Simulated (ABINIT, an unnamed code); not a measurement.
# Mo: heat capacity C_V against temperature, fitted and tested on a withheld row

System: Mo, 1 Mo in the cell, space group Im-3m. Cell as run: a = 2.738, b = 2.738, c = 2.738 Å, angles 109.5, 109.5, 109.5°, 1 atoms.

Method: DFT PBE, scalar-relativistic, plane waves, PseudoDojo norm-conserving pseudopotentials (ABINIT 10.8.3). Settings shared by all rows: cutoff 36 Ha, 16×16×16 k-mesh, nonlocal form Legendre, Gaussian occupations, smearing width 0.01 Ha, 4×4×4 q-mesh, DOS mesh 20×20×20. The base run prints -0.57 GPa, mostly the error of a finite basis; the relaxation, with a smoothed and higher cutoff, had brought the cell to rest. λ is 0.48 by tetrahedra on the dense mesh and 0.43 by the unnamed code's sums without a broadening; neither is converged in the meshes. These are harmonic frequencies at zero temperature: anharmonic shifts and linewidths and thermal expansion are left out. The cutoff lies under the value recommended for these files.

Harmonic thermodynamic functions per atom, summed over the density of states scaled to three modes an atom; melting is ignored.

Results; the value marked ? is withheld:

| temperature (K) | heat capacity C_V (J/mol-atom/K) |
| --- | --- |
| 0 | 0.00 |
| 50 | 4.12 |
| 100 | 14.12 |
| 200 | 21.38 |
| 300 | 23.27 |
| 400 | ? |
| 500 | 24.32 |
| 600 | 24.51 |
| 700 | 24.62 |
| 800 | 24.70 |
| 900 | 24.75 |
| 1000 | 24.79 |

Fit the rows given and predict the heat capacity C_V at temperature = 400 K.

**Law.** At high temperature the harmonic heat capacity approaches 3R as C_V = 3R (1 − Θ²/20T² + b/T⁴), a parabola in 1/T², with Θ the second-moment Debye temperature. Only rows above 0.85 × 3R are used. In symbols, C_V = c0 + c1 w + c2 w², w = 10⁴/T², with heat capacity C_V in J/mol-atom/K.

**Fit.** Least squares on 8 rows gives c0 = 24.9428, c1 = -15.7326 and c2 = 5.9298.

| temperature (K) | w | computed | fit | computed − fit |
| --- | --- | --- | --- | --- |
| 200 | 0.25 | 21.38 | 21.380 | 0.000 |
| 300 | 0.11111 | 23.27 | 23.268 | 0.002 |
| 500 | 0.04 | 24.32 | 24.323 | -0.003 |
| 600 | 0.027778 | 24.51 | 24.510 | 0.000 |
| 700 | 0.020408 | 24.62 | 24.624 | -0.004 |
| 800 | 0.015625 | 24.70 | 24.698 | 0.002 |
| 900 | 0.012346 | 24.75 | 24.749 | 0.001 |
| 1000 | 0.01 | 24.79 | 24.786 | 0.004 |

The intercept, 24.94, stands against 3R = 24.94 J/(mol K). From the linear term, Θ = √(−20 × 10⁴ c1 / c0) = 355 K.

**Prediction.** At temperature = 400 K, w = 0.0625, so the law predicts 23.983 J/mol-atom/K. The computed value is 23.98 J/mol-atom/K, within one unit of its last digit of the prediction. The row lies between fitted rows, so this is an interpolation. The miss is of the size of the rounding of the printed values.

Measured cost of this study's runs, whether or not they are used above (ABINIT, PBE, Mo, 1 atom, k-mesh 16×16×16, cutoff 36 Ha), on shared hosts:

| run | q-mesh | hardware | wall time |
| --- | --- | --- | --- |
| single point | – | 16 MPI ranks of Arm Neoverse V1 | 7.1 s |
| phonons by linear response | 4×4×4 | 16 MPI ranks of Arm Neoverse V1 | 20 min |
| phonon density of states | 4×4×4 | 1 thread of Arm Neoverse V1 | 0.67 s |

Each time is that of one step. Some steps read the files of earlier runs, which need not all be listed here.

[Hosts, paths, dates, database ids (printed as entryN), source tags and the programs' standing remarks are cut or masked in the printed files.]
